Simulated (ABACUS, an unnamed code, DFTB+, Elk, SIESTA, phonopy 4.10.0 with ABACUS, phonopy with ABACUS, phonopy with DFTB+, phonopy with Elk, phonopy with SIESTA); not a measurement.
**Li2O (Fm-3m): zone-centre modes from displaced atoms**

Wanted: relaxed cell and Γ modes of Li2O (Fm-3m), from more than one program.

Program: ABACUS 3.10.1. Level of theory: DFT PBE, scalar-relativistic, plane waves, PseudoDojo norm-conserving pseudopotentials (first level). Results are calculated unless marked as measured.

## (1) Starting point

The structure is cubic, space group Fm-3m (No. 225). The conventional cell has a = 4.610 Å, b = 4.610 Å, c = 4.610 Å, α = 90.00°, β = 90.00°, γ = 90.00°. Nearest to Li lie 4 O at 2.00 Å. O has 8 Li at 2.00 Å nearest. Farther neighbours and most contacts between anions are not listed.

## (2) A probe with smearing

A cheap run with smearing and empty bands tells whether the crystal has a gap, which sets the smearing width and the k meshes later on.

This step: DFT PBE, scalar-relativistic, plane waves, PAW; PAW set soft_1 (unnamed code).

input.yaml reads:

```yaml
crystal:
  lattice:
    - [-2.305, 0.0, 2.305]
    - [0.0, 2.305, 2.305]
    - [-2.305, 2.305, 0.0]
  atoms:
    - { symbol: Li, position: [0.75, 0.75, 0.75] }
    - { symbol: Li, position: [0.25, 0.25, 0.25] }
    - { symbol: O, position: [0.0, 0.0, 0.0] }
kpoints:
  mp_grid: { grid: [6, 6, 6] }
hamiltonian:
  xc: pbe
  pseudopotentials: { kind: paw, paw: { folder: soft_1 } }
scf:
  occupations: { method: gaussian, width: 0.1 }
output:
  forces: true
  stress: true
  eigenvalues: true
```

Command:

```console
$ dft run input.yaml --threads 2 --pin off --max-ram 5120MiB --backend cpu --events-out ev --progress --plain --runs-dir out
```

Numbers of over 12 decimals in the logs are rounded to 6 here.

The log of the run:

```text
Engine: dft, x86_64-unknown-linux-gnu
Pseudopotentials: kind: paw
Pseudopotential: Li, paw, valence charge 3, recommended cutoff 420 eV (normal), soft_1/Li.paw
Pseudopotential: O, paw, valence charge 6, recommended cutoff 420 eV (normal), soft_1/O.paw
Functional definition: PBE
  parameter kappa = 0.804
  parameter beta = 0.066725
  exchange = pbe_x(kappa = kappa, mu = beta*pi^2/3)
  correlation = pbe_c(beta = beta)
Crystal: 3 atoms, lattice volume = 24.493 Å³
Basis set: ecut = 420 eV, 531 PW (Γ), exchange–correlation on 48×48×48 points (8 copies of the dense FFT grid, shifted against one another)
Bands: 10, of which v1, the nominal top of the filled ones, is band 6 counted from 1 (5 counted from 0)
Symmetry: 48 space group operations
Space group: Fm-3m (ITA 225), of the structure as read, at distance tolerance 2.9e-5 Å
k-points: 16 of 216
Non-local potential: Li, projectors of the file, l = 0: 3, l = 1: 2, l = 2: 1
[...]
Σ components = -979.867682   (vs F -979.867682, Δ=0.00e0)
--- Forces (eV/Å), atoms counted from 1 ---
  atom   1  Li     0.00000000    -0.00000000     0.00000000
  atom   2  Li     0.00000000    -0.00000000    -0.00000000
  atom   3  O      0.00000000     0.00000000    -0.00000000
  max |Σ_I F_I| component: 3.70e-17 eV/Å
--- Stress (GPa, compression-positive) ---
        0.791052       0.000000       0.000000
       -0.000000       0.791052       0.000000
        0.000000       0.000000       0.791052
  P = ⅓ Tr σ = 0.7911 GPa (7.911 kbar)
--- Band table (eV; the first three rows and the last of 16) ---
  k-point 0: bands = ["-40.0226", "-39.6863", "-12.5261", "2.9250", "2.9250", "2.9250", "8.2374", "14.9064", "14.9064", "14.9064"]
  k-point 1: bands = ["-39.9966", "-39.7057", "-12.4743", "2.0838", "2.8032", "2.8032", "8.9407", "14.9041", "15.2427", "15.2427"]
  k-point 2: bands = ["-39.9284", "-39.7607", "-12.3624", "0.7278", "2.5794", "2.5794", "10.5067", "14.2232", "15.2922", "15.2922"]
  k-point 15: bands = ["-39.8636", "-39.8087", "-12.2465", "1.1937", "1.3759", "1.4827", "9.3918", "14.3162", "16.8090", "17.4088"]
[key lines of the parts left out:]
SCF converged after 6 iterations
Free energy (F): -979.867682 eV
Fermi energy:    5.427528 eV
```

It took 11 s on 2 threads of Intel Xeon 6975P-C (Granite Rapids), shared host; peak memory 0.28 GiB.

Worked out from the results:

```yaml
pressure: 0.7911 GPa
gap_on_the_k_mesh: 5.005 eV
volume_per_atom: 8.164 Å³
```

A gap of 5.0 eV opens on this mesh, so the crystal is taken as an insulator; the start stands at 0.79 GPa.

## (3) Relaxing the cell, ABACUS PBE

A level has its own equilibrium cell, which is sought here; levels that aren't relaxed below take the first one's cell. Plane waves with PseudoDojo NC potentials: the basis doesn't move with the atoms and converges with the cutoff.

This step: DFT PBE, scalar-relativistic, plane waves, PseudoDojo norm-conserving pseudopotentials (ABACUS 3.10.1).

relax.py reads:

```python
import os
import numpy as np
from ase.io import read, write
import re
import subprocess
from ase.calculators.calculator import Calculator, all_changes
from ase.data import atomic_masses, atomic_numbers
from ase.units import Bohr, GPa
from ase.constraints import FixSymmetry
from ase.optimize import BFGS
from ase.filters import FrechetCellFilter

INPUT = """INPUT_PARAMETERS
calculation scf
basis_type pw
dft_functional pbe
ecutwfc 88.0
pseudo_dir ../pseudo
smearing_method gauss
smearing_sigma 0.002
scf_thr 1e-10
scf_nmax 200
mixing_type broyden
mixing_beta 0.5
symmetry 1
cal_force 1
cal_stress 1
"""
KPT = "K_POINTS\n0\nGamma\n8 8 8 0 0 0\n"


class Abacus(Calculator):
    implemented_properties = ['energy', 'free_energy', 'forces', 'stress']

    def calculate(self, atoms=None, properties=None, system_changes=all_changes):
        super().calculate(atoms, properties, system_changes)
        a, d = self.atoms, self.directory
        elements = list(dict.fromkeys(a.symbols))
        stru = 'ATOMIC_SPECIES\n' + ''.join(f'{e} {atomic_masses[atomic_numbers[e]]:.4f} {e}.upf\n' for e in elements)
        stru += f'\nLATTICE_CONSTANT\n{1 / Bohr:.10f}\n\nLATTICE_VECTORS\n' + ''.join('%.10f %.10f %.10f\n' % tuple(v) for v in a.cell)
        stru += '\nATOMIC_POSITIONS\nDirect\n'
        for e in elements:
            x = a.get_scaled_positions(wrap=False)[a.symbols == e]
            stru += f'\n{e}\n0.0\n{len(x)}\n' + ''.join('%.10f %.10f %.10f 1 1 1\n' % tuple(v) for v in x)
        os.makedirs(d, exist_ok=True)
        for name, text in (('INPUT', INPUT), ('KPT', KPT), ('STRU', stru)):
            open(f'{d}/{name}', 'w').write(text)
        subprocess.run('abacus > abacus.out', shell=True, cwd=d, check=True)
        log = open(f'{d}/OUT.ABACUS/running_scf.log').read()
        if 'convergence has not been achieved' in log:
            raise RuntimeError('SCF not converged')
        rows = lambda head, n, k: np.array([l.split()[-3:] for l in log.split(head)[-1].split('\n') if len(l.split()) == k and re.search(r'\d\.\d', l)][:n], float)
        self.results['energy'] = self.results['free_energy'] = float(re.findall(r'!FINAL_ETOT_IS\s+(\S+)', log)[-1])
        self.results['forces'] = rows('TOTAL-FORCE (eV/Angstrom)', len(a), 4)
        if 'TOTAL-STRESS' in log:
            self.results['stress'] = -rows('TOTAL-STRESS (KBAR)', 3, 3).flat[[0, 4, 8, 5, 2, 1]] * 0.1 * GPa


def calculator(label):
    return Abacus(directory=label)

atoms = read('POSCAR')
atoms.set_constraint(FixSymmetry(atoms, symprec=1e-3))
atoms.calc = calculator('relax')
opt = BFGS(FrechetCellFilter(atoms), trajectory='relax.traj')
if not opt.run(fmax=0.002, steps=80):
    raise RuntimeError('relaxation not converged')
print('cell', atoms.cell.cellpar().round(4), 'volume per atom', round(atoms.get_volume() / len(atoms), 4))
```

POSCAR reads:

```
Li O 
 1.0000000000000000
    -2.3050000000000002    0.0000000000000000    2.3050000000000002
     0.0000000000000000    2.3050000000000002    2.3050000000000002
    -2.3050000000000002    2.3050000000000002    0.0000000000000000
 Li  O  
   2   1
Direct
  0.7500000000000000  0.7500000000000000  0.7500000000000000
  0.2500000000000000  0.2500000000000000  0.2500000000000000
 -0.0000000000000000  0.0000000000000000 -0.0000000000000000
```

Command:

```console
$ OMP_NUM_THREADS=2 python relax.py
```

The log of the run:

```text
Info: Local MPI proc number: 1,OpenMP thread number: 2,Total thread number: 2,Local thread limit: 96
Info: Local MPI proc number: 1,OpenMP thread number: 2,Total thread number: 2,Local thread limit: 96
Info: Local MPI proc number: 1,OpenMP thread number: 2,Total thread number: 2,Local thread limit: 96
      [clock times left out]
Step          Energy          fmax
BFGS:    0     -845.442979        0.033522
BFGS:    1     -845.443027        0.031503
BFGS:    2     -845.443399        0.000613
cell [ 3.2684  3.2684  3.2684 60.     60.     60.    ] volume per atom 8.2295
```

Step by step:

```csv
step,energy less that of the first step (eV),volume (Å³)
1,0.0000,24.49
2,0.0000,24.50
3,-0.0004,24.69
```

```csv
"conventional cell, symmetrised",before,after,change
a (Å),4.610,4.622,+0.3 %
b (Å),4.610,4.622,+0.3 %
c (Å),4.610,4.622,+0.3 %
volume (Å³/atom),8.16,8.23,+0.8 %
```

The relaxed structure:

```cif
data_structure
_symmetry_space_group_name_H-M 'P 1'
_symmetry_Int_Tables_number 1
_cell_length_a 3.2684
_cell_length_b 3.2684
_cell_length_c 3.2684
_cell_angle_alpha 60.000
_cell_angle_beta 60.000
_cell_angle_gamma 60.000
_cell_volume 24.69
loop_
_atom_site_label
_atom_site_type_symbol
_atom_site_fract_x
_atom_site_fract_y
_atom_site_fract_z
_atom_site_occupancy
Li1 Li 0.75000 0.75000 0.75000 1
Li2 Li 0.25000 0.25000 0.25000 1
O3 O 0.00000 0.00000 0.00000 1
```

Worked out from the results:

| Quantity | Value |
| --- | --- |
| volume per atom | 8.230 Å³ |

The cutoff is raised for this step, since the stress converges more slowly than the forces and a low one would shrink the cell.

## (4) Displaced cells, ABACUS PBE (own cell)

At the zone centre all cells move alike, so single atoms of the unit cell are moved, by 0.01 Å along the few directions that symmetry leaves unlike.

forces.py, as its differences from relax.py of step 3:

```diff
@@ -8,5 +8,3 @@
 from ase.units import Bohr, GPa
-from ase.constraints import FixSymmetry
-from ase.optimize import BFGS
-from ase.filters import FrechetCellFilter
+from glob import glob
 
@@ -16,3 +14,3 @@
 dft_functional pbe
-ecutwfc 88.0
+ecutwfc 72.0
 pseudo_dir ../pseudo
@@ -26,3 +24,3 @@
 cal_force 1
-cal_stress 1
+cal_stress 0
 """
@@ -61,8 +59,8 @@
 
-atoms = read('POSCAR')
-atoms.set_constraint(FixSymmetry(atoms, symprec=1e-3))
-atoms.calc = calculator('relax')
-opt = BFGS(FrechetCellFilter(atoms), trajectory='relax.traj')
-if not opt.run(fmax=0.002, steps=80):
-    raise RuntimeError('relaxation not converged')
-print('cell', atoms.cell.cellpar().round(4), 'volume per atom', round(atoms.get_volume() / len(atoms), 4))
+forces = []
+for name in sorted(glob('POSCAR-*')):
+    atoms = read(name, format='vasp')
+    atoms.calc = calculator(name.replace('POSCAR', 'disp'))
+    forces.append(atoms.get_forces())
+    print(name, 'energy', round(atoms.get_potential_energy(), 6), 'eV  largest force', round(float(abs(forces[-1]).max()), 5), 'eV/A', flush=True)
+np.save('forces.npy', np.array(forces))
```

POSCAR reads:

```
Li O 
 1.0000000000000000
    -2.3111184999999992    0.0000000000000000    2.3111184999999992
     0.0000000000000000    2.3111184999999996    2.3111184999999992
    -2.3111184999999992    2.3111184999999996    0.0000000000000000
 Li  O  
   2   1
Direct
  0.7500000000000000  0.7500000000000000  0.7500000000000000
  0.2500000000000000  0.2500000000000000  0.2500000000000000
 -0.0000000000000000  0.0000000000000000 -0.0000000000000000
```

displace.py reads:

```python
import phonopy
from phonopy.interface.calculator import read_crystal_structure, write_supercells_with_displacements

cell, info = read_crystal_structure('POSCAR', interface_mode='vasp')
ph = phonopy.Phonopy(cell, supercell_matrix=[1, 1, 1], primitive_matrix='P')
ph.generate_displacements(distance=0.01)
write_supercells_with_displacements('vasp', ph.supercell, ph.supercells_with_displacements)
ph.save('phonopy_disp.yaml')
print(len(ph.supercells_with_displacements), 'displaced supercells of', len(ph.supercell), 'atoms')
```

Command:

```console
$ python displace.py
$ OMP_NUM_THREADS=2 python forces.py
```

The log of the run:

```text
Info: Local MPI proc number: 1,OpenMP thread number: 2,Total thread number: 2,Local thread limit: 96
POSCAR-001 energy -845.4336 eV  largest force 0.03333 eV/A
Info: Local MPI proc number: 1,OpenMP thread number: 2,Total thread number: 2,Local thread limit: 96
POSCAR-002 energy -845.433587 eV  largest force 0.03512 eV/A
```

Numbers from this step:

```yaml
net_force_left_over_by_displaced_cell: 0, 0 eV/Å
```

The largest force components lie between 0.033 and 0.035 eV/Å.

## (5) From forces to phonons, ABACUS PBE (own cell)

Forces over shifts give the constants, symmetry fills in the rest, and the drift of the forces is removed so that the acoustic modes vanish at Γ.

phonons.py reads:

```python
import numpy as np
import phonopy

ph = phonopy.load('phonopy_disp.yaml', produce_fc=False, is_nac=False)
f = np.load('forces.npy')
ph.forces = f - f.mean(axis=1, keepdims=True)
ph.produce_force_constants()
ph.symmetrize_force_constants()
ph.run_qpoints([[0, 0, 0]])
print('THz', np.round(ph.qpoints.frequencies[0], 3))
ph.set_irreps([0, 0, 0], degeneracy_tolerance=0.05)
ph.show_irreps()
```

Command:

```console
$ python phonons.py
```

The log of the run:

```text
THz [-0.     0.     0.    12.779 12.779 12.779 15.638 15.638 15.638]

-------------------------------
  Irreducible representations
-------------------------------
q-point: [0. 0. 0.]
Point group: m-3m
Point group at q-point: m-3m

Original rotation matrices:

     1         2         3         4         5         6
 --------  --------  --------  --------  --------  --------
  1  0  0  -1  0  0   1  1  1  -1 -1 -1   0  1  0   0 -1  0
  0  1  0   0 -1  0   0  0 -1   0  0  1   1  0  0  -1  0  0
  0  0  1   0  0 -1  -1  0  0   1  0  0  -1 -1 -1   1  1  1

     7         8         9        10        11        12
 --------  --------  --------  --------  --------  --------
  0  0 -1   0  0  1   0  0  1   0  0 -1  -1  0  0   1  0  0
  1  1  1  -1 -1 -1  -1 -1 -1   1  1  1   0 -1  0   0  1  0
  0 -1  0   0  1  0   1  0  0  -1  0  0   1  1  1  -1 -1 -1

    13        14        15        16        17        18
 --------  --------  --------  --------  --------  --------
 -1 -1 -1   1  1  1   0 -1  0   0  1  0   0  0  1   0  0 -1
  0  0  1   0  0 -1  -1  0  0   1  0  0   0  1  0   0 -1  0
  0  1  0   0 -1  0   0  0 -1   0  0  1  -1 -1 -1   1  1  1

    19        20        21        22        23        24
 --------  --------  --------  --------  --------  --------
 -1  0  0   1  0  0  -1 -1 -1   1  1  1   0 -1  0   0  1  0
  0  0 -1   0  0  1   1  0  0  -1  0  0   1  1  1  -1 -1 -1
  0 -1  0   0  1  0   0  0  1   0  0 -1  -1  0  0   1  0  0

    25        26        27        28        29        30
 --------  --------  --------  --------  --------  --------
  1  0  0  -1  0  0   1  1  1  -1 -1 -1   0  1  0   0 -1  0
 -1 -1 -1   1  1  1   0 -1  0   0  1  0   0  0  1   0  0 -1
  0  1  0   0 -1  0   0  0 -1   0  0  1   1  0  0  -1  0  0

    31        32        33        34        35        36
 --------  --------  --------  --------  --------  --------
  0  0 -1   0  0  1  -1 -1 -1   1  1  1   0 -1  0   0  1  0
[...]
37        38        39        40        41        42
 --------  --------  --------  --------  --------  --------
[...]
43        44        45        46        47        48
 --------  --------  --------  --------  --------  --------
[...]
Transformation matrix:

-0.500  0.000 -0.500
 0.000  0.500  0.500
 0.500  0.500  0.000

Rotation matrices after transformation matrix:

     E         i        C4        S4       C4^2       sgh
 --------  --------  --------  --------  --------  --------
[...]
C4        S4       C4^2       sgh       C2        sgd
 --------  --------  --------  --------  --------  --------
[...]
C4^2       sgh       C2        sgd       C3        S6
 --------  --------  --------  --------  --------  --------
[...]
C2        sgd       C3        S6        C4        S4
 --------  --------  --------  --------  --------  --------
[...]
C3        S6        C2        sgd       C3        S6
 --------  --------  --------  --------  --------  --------
[...]
C4        S4        C3        S6        C4        S4
 --------  --------  --------  --------  --------  --------
[...]
0  1  0   0 -1  0   0  0  1   0  0 -1   0  0  1   0  0 -1
  1  0  0  -1  0  0   1  0  0  -1  0  0   0 -1  0   0  1  0

    C3        S6        C2        sgd       C3        S6
 --------  --------  --------  --------  --------  --------
  0 -1  0   0  1  0  -1  0  0   1  0  0   0 -1  0   0  1  0
  0  0  1   0  0 -1   0  0  1   0  0 -1   0  0 -1   0  0  1
 -1  0  0   1  0  0   0  1  0   0 -1  0   1  0  0  -1  0  0

    C2        sgd       C3        S6        C4        S4
 --------  --------  --------  --------  --------  --------
 -1  0  0   1  0  0   0  1  0   0 -1  0   1  0  0  -1  0  0
  0  0 -1   0  0  1   0  0 -1   0  0  1   0  0 -1   0  0  1
  0 -1  0   0  1  0  -1  0  0   1  0  0   0  1  0   0 -1  0

Character table:

  1 (  -0.000): T1u
    ( 3,   0.0) ( 3, 180.0) ( 1,   0.0) ( 1, 180.0) ( 1, 180.0) ( 1,   0.0)
    ( 1,   0.0) ( 1, 180.0) ( 1, 180.0) ( 1,   0.0) ( 1, 180.0) ( 1,   0.0)
    ( 1, 180.0) ( 1,   0.0) ( 1, 180.0) ( 1,   0.0) ( 0,   0.0) ( 0,   0.0)
    ( 1, 180.0) ( 1,   0.0) ( 0,   0.0) ( 0,   0.0) ( 1,   0.0) ( 1, 180.0)
    ( 0,   0.0) ( 0,   0.0) ( 1, 180.0) ( 1,   0.0) ( 0,   0.0) ( 0,   0.0)
    ( 1,   0.0) ( 1, 180.0) ( 0,   0.0) ( 0,   0.0) ( 1,   0.0) ( 1, 180.0)
    ( 0,   0.0) ( 0,   0.0) ( 1, 180.0) ( 1,   0.0) ( 0,   0.0) ( 0,   0.0)
    ( 1, 180.0) ( 1,   0.0) ( 0,   0.0) ( 0,   0.0) ( 1,   0.0) ( 1, 180.0)

  4 (  12.779): T1u
    ( 3,   0.0) ( 3, 180.0) ( 1,   0.0) ( 1, 180.0) ( 1, 180.0) ( 1,   0.0)
    ( 1,   0.0) ( 1, 180.0) ( 1, 180.0) ( 1,   0.0) ( 1, 180.0) ( 1,   0.0)
    ( 1, 180.0) ( 1,   0.0) ( 1, 180.0) ( 1,   0.0) ( 0,   0.0) ( 0,   0.0)
    ( 1, 180.0) ( 1,   0.0) ( 0,   0.0) ( 0,   0.0) ( 1,   0.0) ( 1, 180.0)
    ( 0,   0.0) ( 0,   0.0) ( 1, 180.0) ( 1,   0.0) ( 0,   0.0) ( 0,   0.0)
    ( 1,   0.0) ( 1, 180.0) ( 0,   0.0) ( 0,   0.0) ( 1,   0.0) ( 1, 180.0)
    ( 0,   0.0) ( 0,   0.0) ( 1, 180.0) ( 1,   0.0) ( 0,   0.0) ( 0,   0.0)
    ( 1, 180.0) ( 1,   0.0) ( 0,   0.0) ( 0,   0.0) ( 1,   0.0) ( 1, 180.0)

  7 (  15.638): T2g
    ( 3,   0.0) ( 3,   0.0) ( 1, 180.0) ( 1, 180.0) ( 1, 180.0) ( 1, 180.0)
    ( 1, 180.0) ( 1, 180.0) ( 1, 180.0) ( 1, 180.0) ( 1,   0.0) ( 1,   0.0)
    ( 1, 180.0) ( 1, 180.0) ( 1,   0.0) ( 1,   0.0) ( 0,   0.0) ( 0,   0.0)
    ( 1,   0.0) ( 1,   0.0) ( 0,   0.0) ( 0,   0.0) ( 1, 180.0) ( 1, 180.0)
    ( 0,   0.0) ( 0,   0.0) ( 1,   0.0) ( 1,   0.0) ( 0,   0.0) ( 0,   0.0)
    ( 1, 180.0) ( 1, 180.0) ( 0,   0.0) ( 0,   0.0) ( 1, 180.0) ( 1, 180.0)
    ( 0,   0.0) ( 0,   0.0) ( 1,   0.0) ( 1,   0.0) ( 0,   0.0) ( 0,   0.0)
    ( 1,   0.0) ( 1,   0.0) ( 0,   0.0) ( 0,   0.0) ( 1, 180.0) ( 1, 180.0)
```

Worked out from the results:

```
highest optical zone-centre mode (no LO-TO term) : 521.6 cm⁻¹
lowest optical zone-centre mode                  : 426.2 cm⁻¹
```

No LO-TO term; unit eigenvectors of the mass-weighted matrix. The modes at Γ (shares of kinetic energy by element, %):

```csv
mode,frequency (cm⁻¹),symmetry,Li %,O %
1,0.0,T1u,46,54
2,0.0,T1u,46,54
3,0.0,T1u,46,54
4,426.2,T1u,54,46
5,426.2,T1u,54,46
6,426.2,T1u,54,46
7,521.6,T2g,100,0
8,521.6,T2g,100,0
9,521.6,T2g,100,0
```

Displacements in mode 6 (426.2 cm⁻¹), the largest set to 1:
```
Li1  0.00  0.92 -1.00
Li2  0.00  0.92 -1.00
O3   0.00 -0.80  0.87
```

Displacements in mode 9 (521.6 cm⁻¹), the largest set to 1:
```
Li1  0.00  1.00 -0.85
Li2  0.00 -1.00  0.85
O3   0.00  0.00  0.00
```

The lowest optical mode at Γ lies at 426 cm⁻¹.

(Part 1 of 2 ends here.)

[Host names and launcher messages were left out of these logs when they were recorded.]

[Logs are printed without paths, hosts, clocks, repeated set-up lines and the standing remarks that a program may print on its own settings, such as how far it seeks lower states.]

[Hosts, paths, dates, database ids (printed as entryN), source tags and the programs' standing remarks are cut or masked in the printed files.]
